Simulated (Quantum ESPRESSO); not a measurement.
**Magnetic state of FeBO3 from several starts**

Does FeBO3 prefer parallel or opposed moments?

Method: PBEsol with U = 4.5 eV on Fe d (ortho-atomic projectors); plane waves with GBRV 1.5 PBEsol potentials, no spin-orbit coupling, in Quantum ESPRESSO 7.5.

### 1. Set-up

Symmetry: R-3c, No. 167, trigonal system. The conventional cell has a = 4.626 Å, b = 4.626 Å, c = 14.493 Å, α = 90.00°, β = 90.00°, γ = 120.00°. Nearest to Fe lie 6 O at 2.03 Å. Nearest to B lie 3 O at 1.38 Å. O has 1 B at 1.38 Å and 2 Fe at 2.03 Å nearest. Farther neighbours and most contacts between anions are not listed.

The cell comes from the Crystallography Open Database.

### 2. Run 1, typed as ferro ++

The signs are those of the starting moments on the seeded atoms, the atoms that are given a moment.

pw.in

```
&CONTROL
  calculation = 'scf'
  prefix = 'pwscf'
  outdir = './tmp'
  pseudo_dir = './pseudo'
  disk_io = 'nowf'
/
&SYSTEM
  ibrav = 0
  celldm(1) = 8
  nat = 10
  ntyp = 3
  ecutwfc = 40
  ecutrho = 280
  nbnd = 54
  occupations = 'smearing'
  smearing = 'fd'
  degauss = 0.00367493
  nspin = 2
  starting_magnetization(1) = 0.25
  starting_magnetization(2) = 0
  starting_magnetization(3) = 0
/
&ELECTRONS
  conv_thr = 2d-08
  electron_maxstep = 150
  mixing_beta = 0.3
/
ATOMIC_SPECIES
Fe     55.8450 fe_pbesol_v1.5.uspp.F.UPF
B      10.8100 b_pbesol_v1.4.uspp.F.UPF
O      15.9990 o_pbesol_v1.2.uspp.F.UPF
CELL_PARAMETERS alat
   0.5463670657824    0.3154451724974    1.1411583635084
  -0.5463670657824    0.3154451724974    1.1411583635084
   0.0000000000000   -0.6308903450185    1.1411583635084
ATOMIC_POSITIONS crystal
Fe      0.0000000000    0.0000000000    0.0000000000
Fe      0.5000000000    0.5000000000    0.5000000000
B       0.2500000000    0.2500000000    0.2500000000
B       0.7500000000    0.7500000000    0.7500000000
O       0.5481000000    0.9519000000    0.2500000000
O       0.2500000000    0.5481000000    0.9519000000
O       0.9519000000    0.2500000000    0.5481000000
O       0.4519000000    0.0481000000    0.7500000000
O       0.7500000000    0.4519000000    0.0481000000
O       0.0481000000    0.7500000000    0.4519000000
K_POINTS automatic
6 6 6 0 0 0
HUBBARD {ortho-atomic}
U Fe-3d 4.5000
```

Run with:

```
OMP_NUM_THREADS=1 mpirun -n 4 pw.x -nk 4 -in pw.in > pw.out
```

The program printed:

```text
Program PWSCF v.7.5 starts

     Message from routine setup:
     using ibrav=0 with symmetry is DISCOURAGED, use correct ibrav instead

     K-points division:     npool     =       4
     Subspace diagonalization in iterative solution of the eigenvalue problem:

     G-vector sticks info
     --------------------
     sticks:   dense  smooth     PW     G-vecs:    dense   smooth      PW
     Sum        1845    1043    325                47815    20671    3555

     Using Slab Decomposition

     bravais-lattice index     =            0
     lattice parameter (alat)  =       8.0000  a.u.
     unit-cell volume          =     604.1928 (a.u.)^3
     number of atoms/cell      =           10
     number of atomic types    =            3
     number of electrons       =        74.00
     number of Kohn-Sham states=           54
     kinetic-energy cutoff     =      40.0000  Ry
     charge density cutoff     =     280.0000  Ry
     scf convergence threshold =      2.0E-08
     mixing beta               =       0.3000
     number of iterations used =            8  plain     mixing
     Exchange-correlation= SLA  PW   PSX  PSC
                           (   1   4  10   8   0   0   0)
     Hubbard projectors: ortho-atomic
     Hubbard parameters of DFT+U (Dudarev formulation) in eV:
     U(Fe-3d) =  4.5000

     Internal variables: lda_plus_u =T, lda_plus_u_kind = 0

     Internal variables: orbital_resolved =F, hub_pot_fix =F, apply_U = F

     celldm(1)=   8.000000  celldm(2)=   0.000000  celldm(3)=   0.000000
     celldm(4)=   0.000000  celldm(5)=   0.000000  celldm(6)=   0.000000

     crystal axes: (cart. coord. in units of alat)
               a(1) = (   0.546367   0.315445   1.141158 )
               a(2) = (  -0.546367   0.315445   1.141158 )
               a(3) = (   0.000000  -0.630890   1.141158 )

     reciprocal axes: (cart. coord. in units 2 pi/alat)
               b(1) = (  0.915136  0.528354  0.292101 )
               b(2) = ( -0.915136  0.528354  0.292101 )
               b(3) = (  0.000000 -1.056708  0.292101 )

     PseudoPot. # 1 for Fe read from file:
     fe_pbesol_v1.5.uspp.F.UPF
     Pseudo is Ultrasoft + core correction, Zval = 16.0
     Generated by new atomic code, or converted to UPF format
     Using radial grid of  861 points,  6 beta functions with:
                l(1) =   0
                l(2) =   0
                l(3) =   1
                l(4) =   1
                l(5) =   2
                l(6) =   2
     Q(r) pseudized with  8 coefficients,  rinner =    1.000   1.000   1.000
                                                       1.000   1.000

     PseudoPot. # 2 for B  read from file:
     b_pbesol_v1.4.uspp.F.UPF
     Pseudo is Ultrasoft + core correction, Zval =  3.0
     Generated by new atomic code, or converted to UPF format
     Using radial grid of  781 points,  4 beta functions with:
                l(1) =   0
                l(2) =   0
                l(3) =   1
                l(4) =   1
     Q(r) pseudized with  8 coefficients,  rinner =    1.100   1.100   1.100

     PseudoPot. # 3 for O  read from file:
     o_pbesol_v1.2.uspp.F.UPF
     Pseudo is Ultrasoft + core correction, Zval =  6.0
     Generated by new atomic code, or converted to UPF format
     Using radial grid of  737 points,  5 beta functions with:
                l(1) =   0
                l(2) =   0
                l(3) =   1
                l(4) =   1
                l(5) =   2
     Q(r) pseudized with  8 coefficients,  rinner =    0.900   0.900   0.900
                                                       0.900   0.900

     atomic species   valence    mass     pseudopotential
     Fe               16.00    55.84500     Fe( 1.00)
     B                 3.00    10.81000     B ( 1.00)
     O                 6.00    15.99900     O ( 1.00)

     Starting magnetic structure
     atomic species   magnetization
     Fe              0.250
     B               0.000
     O               0.000

     12 Sym. Ops., with inversion, found ( 6 have fractional translation)

   Cartesian axes

     site n.     atom                  positions (alat units)
         1        Fe     tau(   1) = (   0.0000000   0.0000000   0.0000000  )
         2        Fe     tau(   2) = (   0.0000000  -0.0000000   1.7117375  )
         3        B      tau(   3) = (   0.0000000  -0.0000000   0.8558688  )
         4        B      tau(   4) = (   0.0000000  -0.0000000   2.5676063  )
         5        O      tau(   5) = (  -0.2206230   0.3154452   1.9970271  )
         6        O      tau(   6) = (  -0.1628720  -0.3487877   1.9970271  )
         7        O      tau(   7) = (   0.3834950   0.0333426   1.9970271  )
         8        O      tau(   8) = (   0.2206230  -0.3154452   1.4264480  )
         9        O      tau(   9) = (   0.1628720   0.3487877   1.4264480  )
        10        O      tau(  10) = (  -0.3834950  -0.0333426   1.4264480  )

     number of k points=    32  Fermi-Dirac smearing, width (Ry)=  0.0037
                       cart. coord. in units 2pi/alat
        k(    1) = (   0.0000000   0.0000000   0.0000000), wk =   0.0046296
        k(    2) = (   0.0000000  -0.1761179   0.0486835), wk =   0.0277778
        k(    3) = (   0.0000000  -0.3522359   0.0973670), wk =   0.0277778
        k(    4) = (  -0.0000000   0.5283538  -0.1460504), wk =   0.0138889
        k(    5) = (  -0.1525226  -0.0880590   0.0973670), wk =   0.0277778
        [... 27 further k-points ...]

     Dense  grid:    47815 G-vectors     FFT dimensions: (  60,  60,  60)

     Smooth grid:    20671 G-vectors     FFT dimensions: (  48,  48,  48)

     Check: negative core charge=   -0.000027
     Generating pointlists ...
     new r_m :   0.1976 (alat units)  1.5811 (a.u.) for type    1
     new r_m :   0.1344 (alat units)  1.0750 (a.u.) for type    2
     new r_m :   0.1344 (alat units)  1.0750 (a.u.) for type    3

     Initial potential from superposition of free atoms

     starting charge      71.9994, renormalised to      74.0000

     STARTING HUBBARD OCCUPATIONS:

     =================== HUBBARD OCCUPATIONS ===================
     ------------------------ ATOM    1 ------------------------
     Tr[ns(  1)] (up, down, total) =   5.00000  0.00000  5.00000
     Atomic magnetic moment for atom   1 =   5.00000
     [... lines left out ...]
     ------------------------ ATOM    2 ------------------------
     Tr[ns(  2)] (up, down, total) =   5.00000  0.00000  5.00000
     Atomic magnetic moment for atom   2 =   5.00000
     [... lines left out ...]
     Number of occupied Hubbard levels =   10.0000

     Atomic wfc used for Hubbard projectors are orthogonalized

     Starting wfcs are   58 randomized atomic wfcs

     Self-consistent Calculation

     iteration #  1     ecut=    40.00 Ry     beta= 0.30
     Davidson diagonalization with overlap
     ethr =  1.00E-02,  avg # of iterations =  3.9

     =================== HUBBARD OCCUPATIONS ===================
     ------------------------ ATOM    1 ------------------------
     Tr[ns(  1)] (up, down, total) =   4.96248  0.25408  5.21656
     Atomic magnetic moment for atom   1 =   4.70839
     [... lines left out ...]
     ------------------------ ATOM    2 ------------------------
     Tr[ns(  2)] (up, down, total) =   4.96248  0.25408  5.21656
     Atomic magnetic moment for atom   2 =   4.70839
     [... lines left out ...]
     Number of occupied Hubbard levels =   10.4331

     total energy              =    -706.40287087 Ry
     estimated scf accuracy    <       1.60664713 Ry

     total magnetization       =    10.00 Bohr mag/cell
     absolute magnetization    =    10.00 Bohr mag/cell

     iteration #  2     ecut=    40.00 Ry     beta= 0.30
     Davidson diagonalization with overlap
     ethr =  2.17E-03,  avg # of iterations =  1.5

     total energy              =    -706.68611488 Ry
     estimated scf accuracy    <       0.11984756 Ry

     total magnetization       =    10.00 Bohr mag/cell
     absolute magnetization    =    10.00 Bohr mag/cell

     iteration #  3     ecut=    40.00 Ry     beta= 0.30
     Davidson diagonalization with overlap
     ethr =  1.62E-04,  avg # of iterations =  3.8

     total energy              =    -706.70684222 Ry
     estimated scf accuracy    <       0.05556992 Ry

     total magnetization       =    10.00 Bohr mag/cell
     absolute magnetization    =    10.00 Bohr mag/cell

     [... further iterations left out ...]

     iteration #  8     ecut=    40.00 Ry     beta= 0.30
     Davidson diagonalization with overlap
     ethr =  3.09E-08,  avg # of iterations =  2.0

     total energy              =    -706.70978350 Ry
     estimated scf accuracy    <       0.00000289 Ry

     total magnetization       =    10.00 Bohr mag/cell
     absolute magnetization    =    10.01 Bohr mag/cell

     iteration #  9     ecut=    40.00 Ry     beta= 0.30
     Davidson diagonalization with overlap
     ethr =  3.91E-09,  avg # of iterations =  2.0

     total energy              =    -706.70978411 Ry
     estimated scf accuracy    <       0.00000119 Ry

     total magnetization       =    10.00 Bohr mag/cell
     absolute magnetization    =    10.01 Bohr mag/cell

     iteration # 10     ecut=    40.00 Ry     beta= 0.30
     Davidson diagonalization with overlap
     ethr =  1.61E-09,  avg # of iterations =  2.0

     total energy              =    -706.70978449 Ry
     estimated scf accuracy    <       0.00000002 Ry

     total magnetization       =    10.00 Bohr mag/cell
     absolute magnetization    =    10.01 Bohr mag/cell

     iteration # 11     ecut=    40.00 Ry     beta= 0.30
     Davidson diagonalization with overlap
     ethr =  3.05E-11,  avg # of iterations =  2.5

     Magnetic moment per site  (integrated on atomic sphere of radius R)
     atom   1 (R=0.198)  charge= 13.0048  magn=  4.0651
     atom   2 (R=0.198)  charge= 13.0048  magn=  4.0651
     atom   3 (R=0.134)  charge=  0.7589  magn=  0.0107
     atom   4 (R=0.134)  charge=  0.7589  magn=  0.0107
     atom   5 (R=0.134)  charge=  3.6658  magn=  0.1348
     atom   6 (R=0.134)  charge=  3.6658  magn=  0.1348
     atom   7 (R=0.134)  charge=  3.6658  magn=  0.1348
     atom   8 (R=0.134)  charge=  3.6658  magn=  0.1348
     atom   9 (R=0.134)  charge=  3.6658  magn=  0.1348
     atom  10 (R=0.134)  charge=  3.6658  magn=  0.1348

     End of self-consistent calculation

     =================== HUBBARD OCCUPATIONS ===================
     ------------------------ ATOM    1 ------------------------
     Tr[ns(  1)] (up, down, total) =   4.98711  0.63566  5.62277
     Atomic magnetic moment for atom   1 =   4.35145
     [... lines left out ...]
     ------------------------ ATOM    2 ------------------------
     Tr[ns(  2)] (up, down, total) =   4.98711  0.63566  5.62277
     Atomic magnetic moment for atom   2 =   4.35145
     [... lines left out ...]
     Number of occupied Hubbard levels =   11.2455

     [... lines left out ...]
     the Fermi energy is     9.3427 ev

!    total energy              =    -706.70978463 Ry
     estimated scf accuracy    <          1.0E-08 Ry
     smearing contrib. (-TS)   =      -0.00000000 Ry
     internal energy E=F+TS    =    -706.70978463 Ry

     The total energy is F=E-TS. E is the sum of the following terms:
     one-electron contribution =    -373.33305594 Ry
     hartree contribution      =     223.24767997 Ry
     xc contribution           =    -107.32458275 Ry
     ewald contribution        =    -449.47652747 Ry
     Hubbard energy            =       0.17670156 Ry

     total magnetization       =    10.00 Bohr mag/cell
     absolute magnetization    =    10.01 Bohr mag/cell

     convergence has been achieved in  11 iterations

=------------------------------------------------------------------------------=
   JOB DONE.
=------------------------------------------------------------------------------=
```

Wall time 56 s (4 MPI ranks of Intel Xeon Platinum 8488C (Sapphire Rapids), shared host); peak memory 0.76 GiB; 3.7 min of CPU time.

Spin moment in the atom's sphere by atom:

| atom | spin moment in the atom's sphere (μB) |
| --- | --- |
| Fe1 | 4.07 |
| Fe2 | 4.07 |
| B3 | 0.01 |
| B4 | 0.01 |
| O5 | 0.13 |
| O6 | 0.13 |
| O7 | 0.13 |
| O8 | 0.13 |
| O9 | 0.13 |
| O10 | 0.13 |

Read from the output:

| Property | Result |
| --- | --- |
| smearing term TS | 1.49e-8 eV |
| magnetization | 10 μB |
| absolute magnetization | 10.01 μB |
| final state | ferromagnetic |

Spin density in the ac plane of the conventional cell at fractional y = 0.333, with atoms of Fe and B and O within 0.2 Å of it.

Values in units of 1e0 e/Å³, 24 rows by 14 columns, each cell a mean:
```
0.0 0.0 0.0 0.0 0.0 0.0 0.0 0.0 0.0 0.0 0.0 0.0 0.0 0.0
0.0 0.0 0.0 0.1 0.3 0.2 0.0 0.0 0.0 0.0 0.0 0.0 0.0 0.0
0.0 0.0 0.0 0.1 0.2 0.1 0.0 0.1 0.3 0.5 0.3 0.1 0.0 0.0
0.0 0.0 0.0 0.0 0.0 0.0 0.1 0.5 3.3 6.9 4.1 0.8 0.1 0.0
0.0 0.0 0.0 0.0 0.0 0.0 0.1 0.4 2.3 4.6 2.7 0.5 0.1 0.0
0.2 0.2 0.0 0.0 0.0 0.0 0.0 0.0 0.1 0.2 0.1 0.0 0.0 0.2
0.2 0.1 0.0 0.0 0.0 0.0 0.0 0.0 0.0 0.0 0.0 0.0 0.0 0.1
0.0 0.0 0.0 0.0 0.0 0.0 0.0 0.0 0.0 0.0 0.0 0.0 0.0 0.0
0.0 0.0 0.0 0.0 0.0 0.0 0.0 0.0 0.0 0.0 0.0 0.0 0.0 0.0
0.0 0.0 0.0 0.0 0.2 0.3 0.1 0.0 0.0 0.0 0.0 0.0 0.0 0.0
0.0 0.0 0.0 0.0 0.1 0.2 0.1 0.0 0.0 0.0 0.0 0.0 0.0 0.0
0.0 0.0 0.0 0.0 0.0 0.0 0.0 0.0 0.0 0.0 0.0 0.0 0.0 0.0
0.0 0.0 0.0 0.0 0.0 0.0 0.0 0.0 0.0 0.0 0.0 0.0 0.0 0.0
0.3 0.2 0.0 0.0 0.0 0.0 0.0 0.0 0.0 0.0 0.0 0.0 0.0 0.1
0.2 0.1 0.0 0.0 0.0 0.0 0.0 0.1 0.3 0.5 0.3 0.1 0.0 0.1
0.0 0.0 0.0 0.0 0.0 0.0 0.1 0.6 3.4 6.9 4.1 0.7 0.1 0.0
0.0 0.0 0.0 0.0 0.0 0.0 0.0 0.4 2.2 4.6 2.7 0.6 0.1 0.0
0.0 0.0 0.0 0.1 0.3 0.2 0.0 0.0 0.1 0.2 0.1 0.0 0.0 0.0
0.0 0.0 0.0 0.1 0.2 0.1 0.0 0.0 0.0 0.0 0.0 0.0 0.0 0.0
0.0 0.0 0.0 0.0 0.0 0.0 0.0 0.0 0.0 0.0 0.0 0.0 0.0 0.0
0.0 0.0 0.0 0.0 0.0 0.0 0.0 0.0 0.0 0.0 0.0 0.0 0.0 0.0
0.2 0.0 0.0 0.0 0.0 0.0 0.0 0.0 0.0 0.0 0.0 0.0 0.1 0.2
0.1 0.0 0.0 0.0 0.0 0.0 0.0 0.0 0.0 0.0 0.0 0.0 0.0 0.2
0.0 0.0 0.0 0.0 0.0 0.0 0.0 0.0 0.0 0.0 0.0 0.0 0.0 0.0
```
Columns run along a (4.6 Å), rows up along c (14.5 Å), edges of the conventional cell, whose origin can differ from the input's. Atoms in or near the plane, at fractional coordinates: Fe at (0.67, 0.83), Fe at (0.67, 0.33), B at (0.67, 0.08), B at (0.67, 0.58), O at (0.96, 0.08), O at (0.00, 0.75), O at (0.04, 0.42), O at (0.37, 0.58), O at (0.33, 0.92), O at (0.30, 0.25).

Valence density in the ac plane of the conventional cell at fractional y = 0.333, with atoms of Fe and B and O within 0.2 Å of it. It is the smooth field of the valence electrons, not physical close to the nuclei.

Values in e/Å³, 24 rows by 14 columns, each cell a mean:
```
 0  0  0  1  1  1  0  0  0  0  0  0  0  0
 0  0  1  3  6  4  1  0  0  0  0  0  0  0
 0  0  1  2  4  3  1  1  1  1  1  0  0  0
 0  0  0  0  0  0  0  2 12 20 14  2  0  0
 1  1  0  0  0  0  0  1  8 14  9  2  1  1
 6  4  1  0  0  0  0  0  0  0  0  0  1  4
 4  3  1  0  0  0  0  0  0  0  0  0  1  3
 0  0  0  0  0  0  0  0  0  0  0  0  0  0
 0  0  0  0  1  1  1  0  0  0  0  0  0  0
 0  0  0  1  4  6  4  2  1  1  1  1  0  0
 0  0  0  1  3  4  3  1  1  0  1  0  0  0
 0  0  0  0  0  0  0  0  0  0  0  0  0  0
 1  1  0  0  0  0  0  0  0  0  0  0  0  1
 6  4  1  0  0  0  0  0  0  0  0  0  1  4
 4  3  1  0  0  0  0  0  1  1  1  1  1  3
 0  0  0  0  0  0  0  2 12 20 14  2  0  0
 0  0  0  1  1  1  1  1  8 14  9  2  0  0
 0  0  1  3  6  4  1  0  0  0  0  0  0  0
 0  0  1  2  4  3  1  0  0  0  0  0  0  0
 0  0  0  0  0  0  0  0  0  0  0  0  0  0
 1  0  0  0  0  0  0  0  0  0  0  0  1  1
 5  2  0  0  0  0  0  0  1  1  1  1  3  6
 4  1  0  0  0  0  0  0  1  0  1  1  2  4
 0  0  0  0  0  0  0  0  0  0  0  0  0  0
```
Columns run along a (4.6 Å), rows up along c (14.5 Å), edges of the conventional cell, whose origin can differ from the input's. Atoms in or near the plane, at fractional coordinates: Fe at (0.67, 0.83), Fe at (0.67, 0.33), B at (0.67, 0.08), B at (0.67, 0.58), O at (0.96, 0.08), O at (0.00, 0.75), O at (0.04, 0.42), O at (0.37, 0.58), O at (0.33, 0.92), O at (0.30, 0.25).

(Continued in part 2 of 3.)

[Logs and program files are shortened in this print: banners, set-up blocks, solver, clock and traceback lines can be left out without a mark of their own.]

[Logs are printed without paths, hosts, clocks, repeated set-up lines and the standing remarks that a program may print on its own settings, such as how far it seeks lower states.]

[Hosts, paths, dates, database ids (printed as entryN), source tags and the programs' standing remarks are cut or masked in the printed files.]

[Where a cell is said to come from a database of computed structures, the database is the Materials Project.]
